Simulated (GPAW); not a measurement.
# TePb (Fm-3m): changed settings of a GW run in GPAW

What do changed inputs do to GW on TePb (Fm-3m)?

Program: GPAW 26.7.0. Level of theory: PBE and many-body steps on it, plane waves. Results are calculated unless marked as measured.

## 1. The structure

Symmetry: Fm-3m, No. 225, cubic system. The conventional cell has a = 6.462 Å, b = 6.462 Å, c = 6.462 Å, α = 90.00°, β = 90.00°, γ = 90.00°. Nearest to Te lie 6 Pb at 3.23 Å. Pb has 6 Te at 3.23 Å nearest. Farther neighbours and most contacts between anions are not listed.

Coordinates:

```cif
data_structure
_symmetry_space_group_name_H-M 'Fm-3m'
_symmetry_Int_Tables_number 225
_cell_length_a 6.4620
_cell_length_b 6.4620
_cell_length_c 6.4620
_cell_angle_alpha 90.000
_cell_angle_beta 90.000
_cell_angle_gamma 90.000
_cell_volume 269.84
loop_
_atom_site_label
_atom_site_type_symbol
_atom_site_symmetry_multiplicity
_atom_site_Wyckoff_symbol
_atom_site_fract_x
_atom_site_fract_y
_atom_site_fract_z
_atom_site_occupancy
Te1 Te 4 b 0.50000 0.00000 0.00000 1
Pb1 Pb 4 a 0.00000 0.00000 0.00000 1
```

The cell and positions come from the Crystallography Open Database and are kept as given unless a step says otherwise. Spin-orbit coupling is left out unless a step names it.

## 2. Base

This step: GPAW 26.7.0; G0W0 on PBE, plane waves, PAW.

G0W0 replaces the xc potential by the self-energy, built once from these orbitals. Only a window of levels is corrected, while the sums run over the empty bands that the input names.

run.py reads:

```python
import json
import numpy as np
from gpaw.mpi import world
from gpaw.response.g0w0 import G0W0

gw = G0W0('full.gpw',
    filename='gw',
    kpts=[0, 7],
    bands=(8, 12),
    ecut=100,
    nbands=153,
    integrate_gamma='WS',
    ppa=True)
gw.calculate()
res = {mode: {k: v for k, v in r.items() if k != 'sigma_eskwn'}
       for mode, r in gw.all_results.items()}

if world.rank == 0:
    with open('result.json', 'w') as f:
        json.dump(res, f, default=lambda x: x.tolist())
```

On the command line:

```bash
> mpirun -n 4 gpaw python run.py
```

Numbers of over 12 decimals in the logs are rounded to 6 here.

The program printed:

```text
Using integrator: PointIntegrator
FrequencyGridDescriptor(from 0.000+0.000j to 0.000+27.211j eV, 2 points)
Nonperiodic BCs:  [False False False]
Using integrator: PointIntegrator
FrequencyGridDescriptor(from 0.000+0.000j to 0.000+27.211j eV, 2 points)
Nonperiodic BCs:  [False False False]
  ___  _ _ _
 |   || | | |
 | | || | | |
 |__ ||_____|
 |___|

BZ k-points: Symmetries present (total): 48

  [... matrices ...]
64 k-points: 4 x 4 x 4 Monkhorst-Pack grid + [1/8,1/8,1/8]
8 k-points in the irreducible part of the Brillouin zone
       k-points in crystal coordinates                weights
   0:     0.00000000    0.00000000    0.00000000          1/64
   1:     0.25000000    0.25000000    0.00000000          6/64
   2:     0.25000000    0.25000000    0.25000000          8/64
   3:     0.50000000    0.25000000   -0.25000000          6/64
   4:     0.50000000    0.25000000    0.25000000         12/64
   5:     0.50000000    0.50000000    0.00000000          3/64
   6:     0.50000000    0.50000000    0.25000000         24/64
   7:     0.50000000    0.50000000    0.50000000          4/64

Distributing spins, k-points and bands (1 x 2 x 4) over 4 processes
Number of blocks: 1

Quasi particle states:
k-points (IBZ indices): [0, 7]
Band range: (8, 12)
  [... matrices ...]
Computational parameters:
Plane wave cut-off: 100 eV
Number of bands: 153
Coulomb cutoff: None
Broadening: 0.1 eV

fxc modes: GW
Kernel: RPA
Using Godby-Needs plasmon-pole approximation:
  Fitting energy: i*E0, E0 = 1.000 Hartree
Summing all q:

Calculating screened Coulomb potential
No Coulomb truncation
FrequencyGridDescriptor(from 0.000+0.000j to 0.000+27.211j eV, 2 points)
Removing empty qpoint cache files...

Calculating chi0 body with:
    Ground state adapter containing:
    Number of spins: 1
    Number of kpoints: 64
    Number of irreducible kpoints: 8
    Number of completely occupied states: 10
    Number of partially occupied states: 10
    Occupied states memory: 2.109375 M / cpu

    Linear response parametrization:
    q_c: [0.0, 0.0, 0.0]
    Number of frequency points: 2
    Planewave cutoff: 100.0
    Number of bands: 153
    Number of planewaves: 169
    Broadening (eta): 1e-06
    comm.size: 4
    kncomm.size: 4
    blockcomm.size: 1

    Memory estimate of potentially large arrays:
        chi0_wGG: 0.871613 M / cpu
Integrating chi0 body.

Symmetries of q_c:
    Direct symmetries (Uq -> q): 48
    Indirect symmetries (TUq -> q): 0
In total 48 allowed symmetries.

  [... matrices ...]
8 groups of equivalent kpoints. 87.5% reduction.

Integral kind: response function
Integrating chi0 head and wings.

Symmetries of q_c:
    Direct symmetries (Uq -> q): 48
    Indirect symmetries (TUq -> q): 0
In total 48 allowed symmetries.

  [... matrices ...]
8 groups of equivalent kpoints. 87.5% reduction.

Integral kind: response function wings

Calculating chi0 body with:
    Ground state adapter containing:
    Number of spins: 1
    Number of kpoints: 64
    Number of irreducible kpoints: 8
    Number of completely occupied states: 10
    Number of partially occupied states: 10
    Occupied states memory: 2.109375 M / cpu

    Linear response parametrization:
[... the further q-points ...]

Results:
f:      Occupation numbers
eps:     KS-eigenvalues [eV]
vxc:     KS vxc [eV]
exx:     Exact exchange [eV]
sigma:   Self-energies [eV]
dsigma:  Self-energy derivatives
Z:       Renormalization factors
qp:      QP-energies [eV]

k-point 0 (0): (0.000, 0.000, 0.000)                GW
band       f     eps     vxc     exx   sigma  dsigma       Z      qp
                                                                   GW
   8   1.000   4.304 -13.261 -15.247   1.513  -0.292   0.774   3.939
   9   1.000   4.304 -13.261 -15.247   1.513  -0.292   0.774   3.939
  10   0.000   9.720 -12.873  -8.253  -4.460  -0.293   0.774   9.845
  11   0.000   9.720 -12.873  -8.253  -4.460  -0.293   0.774   9.845

k-point 1 (7): (0.500, 0.500, 0.500)                GW
band       f     eps     vxc     exx   sigma  dsigma       Z      qp
                                                                   GW
   8   1.000   4.768 -13.770 -15.516   1.282  -0.284   0.779   4.407
   9   1.000   5.697 -14.481 -15.155   0.450  -0.267   0.789   5.520
  10   0.000   6.389 -11.263  -8.147  -3.214  -0.254   0.798   6.311
  11   0.000   6.914 -11.613  -8.514  -3.208  -0.259   0.794   6.828
```

The job ended after 41 s (4 MPI ranks of Arm Neoverse V1, shared host; peak memory 1.3 GiB; 2.8 min of CPU time).

Numbers from this step:

```
G0W0 gap on the points computed              : 0.7910 eV
least direct G0W0 gap on the computed points : 0.7910 eV
Z at the valence top                         : 0.7890
Z at the conduction bottom                   : 0.7977
starting gap on the mesh                     : 0.6927 eV
k of the valence top                         : 0.5, 0.5, 0.5
k of the conduction bottom                   : 0.5, 0.5, 0.5
```

The gap on the mesh goes from 0.69 eV to 0.79 eV, a correction of +0.10 eV.

## 3. Low response cutoff

Changes to run.py since step 2:

```diff
@@ -9,3 +9,3 @@
     bands=(8, 12),
-    ecut=100,
+    ecut=20,
     nbands=153,
```

On the command line:

```bash
> mpirun -n 4 gpaw python run.py
```

The program printed:

```text
Using integrator: PointIntegrator
FrequencyGridDescriptor(from 0.000+0.000j to 0.000+27.211j eV, 2 points)
Nonperiodic BCs:  [False False False]
Using integrator: PointIntegrator
FrequencyGridDescriptor(from 0.000+0.000j to 0.000+27.211j eV, 2 points)
Nonperiodic BCs:  [False False False]
  ___  _ _ _
 |   || | | |
 | | || | | |
 |__ ||_____|
 |___|

BZ k-points: Symmetries present (total): 48

  [... matrices ...]
64 k-points: 4 x 4 x 4 Monkhorst-Pack grid + [1/8,1/8,1/8]
8 k-points in the irreducible part of the Brillouin zone
       k-points in crystal coordinates                weights
   0:     0.00000000    0.00000000    0.00000000          1/64
   1:     0.25000000    0.25000000    0.00000000          6/64
   2:     0.25000000    0.25000000    0.25000000          8/64
[...]
6:     0.50000000    0.50000000    0.25000000         24/64
   7:     0.50000000    0.50000000    0.50000000          4/64

Distributing spins, k-points and bands (1 x 2 x 4) over 4 processes
Number of blocks: 1

Quasi particle states:
k-points (IBZ indices): [0, 7]
Band range: (8, 12)
  [... matrices ...]
Computational parameters:
Plane wave cut-off: 20 eV
Number of bands: 153
Coulomb cutoff: None
Broadening: 0.1 eV

fxc modes: GW
Kernel: RPA
Using Godby-Needs plasmon-pole approximation:
  Fitting energy: i*E0, E0 = 1.000 Hartree
Summing all q:

Calculating screened Coulomb potential
No Coulomb truncation
FrequencyGridDescriptor(from 0.000+0.000j to 0.000+27.211j eV, 2 points)
Removing empty qpoint cache files...

Calculating chi0 body with:
    Ground state adapter containing:
    Number of spins: 1
    Number of kpoints: 64
    Number of irreducible kpoints: 8
    Number of completely occupied states: 10
    Number of partially occupied states: 10
[...]
Number of frequency points: 2
    Planewave cutoff: 20.0
    Number of bands: 153
    Number of planewaves: 15
    Broadening (eta): 1e-06
    comm.size: 4
    kncomm.size: 4
    blockcomm.size: 1

    Memory estimate of potentially large arrays:
        chi0_wGG: 0.00686646 M / cpu
Integrating chi0 body.

Symmetries of q_c:
    Direct symmetries (Uq -> q): 48
    Indirect symmetries (TUq -> q): 0
In total 48 allowed symmetries.

  [... matrices ...]
8 groups of equivalent kpoints. 87.5% reduction.

Integral kind: response function
Integrating chi0 head and wings.

Symmetries of q_c:
    Direct symmetries (Uq -> q): 48
    Indirect symmetries (TUq -> q): 0
In total 48 allowed symmetries.

  [... matrices ...]
8 groups of equivalent kpoints. 87.5% reduction.

Integral kind: response function wings

Calculating chi0 body with:
    Ground state adapter containing:
    Number of spins: 1
    Number of kpoints: 64
    Number of irreducible kpoints: 8
    Number of completely occupied states: 10
    Number of partially occupied states: 10
    Occupied states memory: 2.109375 M / cpu

    Linear response parametrization:
[... the further q-points ...]

Results:
f:      Occupation numbers
eps:     KS-eigenvalues [eV]
vxc:     KS vxc [eV]
exx:     Exact exchange [eV]
sigma:   Self-energies [eV]
dsigma:  Self-energy derivatives
Z:       Renormalization factors
qp:      QP-energies [eV]

k-point 0 (0): (0.000, 0.000, 0.000)                GW
band       f     eps     vxc     exx   sigma  dsigma       Z      qp
                                                                   GW
   8   1.000   4.304 -13.261 -15.247   2.180  -0.267   0.789   4.458
   9   1.000   4.304 -13.261 -15.247   2.180  -0.267   0.789   4.458
  10   0.000   9.720 -12.873  -8.253  -3.920  -0.267   0.789  10.273
[...]
k-point 1 (7): (0.500, 0.500, 0.500)                GW
band       f     eps     vxc     exx   sigma  dsigma       Z      qp
                                                                   GW
[...]
10   0.000   6.389 -11.263  -8.147  -2.907  -0.240   0.807   6.558
  11   0.000   6.914 -11.613  -8.514  -2.726  -0.241   0.806   7.214
```

Elapsed: 30 s, on 4 MPI ranks; peak memory 1.2 GiB.

This step gave:

```
G0W0 gap on the points computed              : 0.5295 eV
least direct G0W0 gap on the computed points : 0.5295 eV
Z at the valence top                         : 0.8039
Z at the conduction bottom                   : 0.8066
starting gap on the mesh                     : 0.6927 eV
k of the valence top                         : 0.5, 0.5, 0.5
k of the conduction bottom                   : 0.5, 0.5, 0.5
```

## 4. Fewer bands

Changes to run.py since step 3:

```diff
@@ -9,4 +9,4 @@
     bands=(8, 12),
-    ecut=20,
-    nbands=153,
+    ecut=100,
+    nbands=20,
     integrate_gamma='WS',
```

On the command line:

```bash
> mpirun -n 4 gpaw python run.py
```

The program printed:

```text
Using integrator: PointIntegrator
FrequencyGridDescriptor(from 0.000+0.000j to 0.000+27.211j eV, 2 points)
Nonperiodic BCs:  [False False False]
Using integrator: PointIntegrator
FrequencyGridDescriptor(from 0.000+0.000j to 0.000+27.211j eV, 2 points)
Nonperiodic BCs:  [False False False]
  ___  _ _ _
 |   || | | |
 | | || | | |
 |__ ||_____|
 |___|

BZ k-points: Symmetries present (total): 48

  [... matrices ...]
64 k-points: 4 x 4 x 4 Monkhorst-Pack grid + [1/8,1/8,1/8]
8 k-points in the irreducible part of the Brillouin zone
       k-points in crystal coordinates                weights
   0:     0.00000000    0.00000000    0.00000000          1/64
   1:     0.25000000    0.25000000    0.00000000          6/64
   2:     0.25000000    0.25000000    0.25000000          8/64
[...]
6:     0.50000000    0.50000000    0.25000000         24/64
   7:     0.50000000    0.50000000    0.50000000          4/64

Distributing spins, k-points and bands (1 x 2 x 4) over 4 processes
Number of blocks: 1

Quasi particle states:
k-points (IBZ indices): [0, 7]
Band range: (8, 12)
  [... matrices ...]
Computational parameters:
Plane wave cut-off: 100 eV
Number of bands: 20
Coulomb cutoff: None
Broadening: 0.1 eV

fxc modes: GW
Kernel: RPA
Using Godby-Needs plasmon-pole approximation:
  Fitting energy: i*E0, E0 = 1.000 Hartree
Summing all q:

Calculating screened Coulomb potential
No Coulomb truncation
FrequencyGridDescriptor(from 0.000+0.000j to 0.000+27.211j eV, 2 points)
Removing empty qpoint cache files...

Calculating chi0 body with:
    Ground state adapter containing:
    Number of spins: 1
    Number of kpoints: 64
    Number of irreducible kpoints: 8
    Number of completely occupied states: 10
    Number of partially occupied states: 10
[...]
Number of frequency points: 2
    Planewave cutoff: 100.0
    Number of bands: 20
    Number of planewaves: 169
    Broadening (eta): 1e-06
    comm.size: 4
    kncomm.size: 4
    blockcomm.size: 1

    Memory estimate of potentially large arrays:
        chi0_wGG: 0.871613 M / cpu
Integrating chi0 body.

Symmetries of q_c:
    Direct symmetries (Uq -> q): 48
    Indirect symmetries (TUq -> q): 0
In total 48 allowed symmetries.

  [... matrices ...]
8 groups of equivalent kpoints. 87.5% reduction.

Integral kind: response function
Integrating chi0 head and wings.

Symmetries of q_c:
    Direct symmetries (Uq -> q): 48
    Indirect symmetries (TUq -> q): 0
In total 48 allowed symmetries.

  [... matrices ...]
8 groups of equivalent kpoints. 87.5% reduction.

Integral kind: response function wings

Calculating chi0 body with:
    Ground state adapter containing:
    Number of spins: 1
    Number of kpoints: 64
    Number of irreducible kpoints: 8
    Number of completely occupied states: 10
    Number of partially occupied states: 10
    Occupied states memory: 2.109375 M / cpu

    Linear response parametrization:
[... the further q-points ...]

Results:
f:      Occupation numbers
eps:     KS-eigenvalues [eV]
vxc:     KS vxc [eV]
exx:     Exact exchange [eV]
sigma:   Self-energies [eV]
dsigma:  Self-energy derivatives
Z:       Renormalization factors
qp:      QP-energies [eV]

k-point 0 (0): (0.000, 0.000, 0.000)                GW
band       f     eps     vxc     exx   sigma  dsigma       Z      qp
                                                                   GW
   8   1.000   4.304 -13.261 -15.247   2.751  -0.294   0.773   4.895
   9   1.000   4.304 -13.261 -15.247   2.750  -0.294   0.773   4.895
  10   0.000   9.720 -12.873  -8.253  -2.963  -0.242   0.805  11.055
[...]
k-point 1 (7): (0.500, 0.500, 0.500)                GW
band       f     eps     vxc     exx   sigma  dsigma       Z      qp
                                                                   GW
[...]
10   0.000   6.389 -11.263  -8.147  -2.107  -0.242   0.805   7.202
  11   0.000   6.914 -11.613  -8.514  -1.953  -0.245   0.803   7.835
```

Elapsed: 11 s, on 4 MPI ranks; peak memory 1.2 GiB; 42 s of CPU time.

This step gave:

| Quantity | Value |
| --- | --- |
| G0W0 gap on the points computed | 0.6692 eV |
| least direct G0W0 gap on the computed points | 0.6692 eV |
| Z at the valence top | 0.7936 |
| Z at the conduction bottom | 0.8051 |
| starting gap on the mesh | 0.6927 eV |
| k of the valence top | 0.5, 0.5, 0.5 |
| k of the conduction bottom | 0.5, 0.5, 0.5 |

## 5. Fit frequency of the plasmon pole

Changes to run.py since step 4:

```diff
@@ -10,5 +10,6 @@
     ecut=100,
-    nbands=20,
+    nbands=153,
     integrate_gamma='WS',
-    ppa=True)
+    ppa=True,
+    E0=50.0)
 gw.calculate()
```

On the command line:

```bash
> mpirun -n 4 gpaw python run.py
```

The program printed:

```text
Using integrator: PointIntegrator
FrequencyGridDescriptor(from 0.000+0.000j to 0.000+50.000j eV, 2 points)
Nonperiodic BCs:  [False False False]
Using integrator: PointIntegrator
FrequencyGridDescriptor(from 0.000+0.000j to 0.000+50.000j eV, 2 points)
Nonperiodic BCs:  [False False False]
  ___  _ _ _
 |   || | | |
 | | || | | |
 |__ ||_____|
 |___|

BZ k-points: Symmetries present (total): 48

  [... matrices ...]
64 k-points: 4 x 4 x 4 Monkhorst-Pack grid + [1/8,1/8,1/8]
8 k-points in the irreducible part of the Brillouin zone
[...]
GW
   8   1.000   4.304 -13.261 -15.247   1.412  -0.268   0.789   3.852
   9   1.000   4.304 -13.261 -15.247   1.412  -0.268   0.789   3.852
  10   0.000   9.720 -12.873  -8.253  -4.529  -0.265   0.790   9.792
[...]
k-point 1 (7): (0.500, 0.500, 0.500)                GW
band       f     eps     vxc     exx   sigma  dsigma       Z      qp
                                                                   GW
[...]
10   0.000   6.389 -11.263  -8.147  -3.306  -0.236   0.809   6.236
  11   0.000   6.914 -11.613  -8.514  -3.305  -0.241   0.806   6.749
```

It took 41 s on 4 MPI ranks; peak memory 1.3 GiB.

Numbers from this step:

- G0W0 gap on the points computed: 0.7837 eV
- least direct G0W0 gap on the computed points: 0.7837 eV
- starting gap on the mesh: 0.6927 eV
- k of the valence top: 0.5, 0.5, 0.5
- k of the conduction bottom: 0.5, 0.5, 0.5

Against G0W0 in GPAW (4×4×4 mesh, 153 bands, screening to 100 eV, Godby-Needs plasmon pole), the gap moves by −0.007 eV.

[end of part 1 of 2]

[Paths, hosts, dates, memory and timing lines, banners, echoed tables and standing remarks are left out of the program output.]

[Logs are printed without paths, hosts, clocks, repeated set-up lines and the standing remarks that a program may print on its own settings, such as how far it seeks lower states.]

[Runs of the session that timed out or met a known fault of the program may be left out.]

[Hosts, paths, dates, database ids (printed as entryN), source tags and the programs' standing remarks are cut or masked in the printed files.]
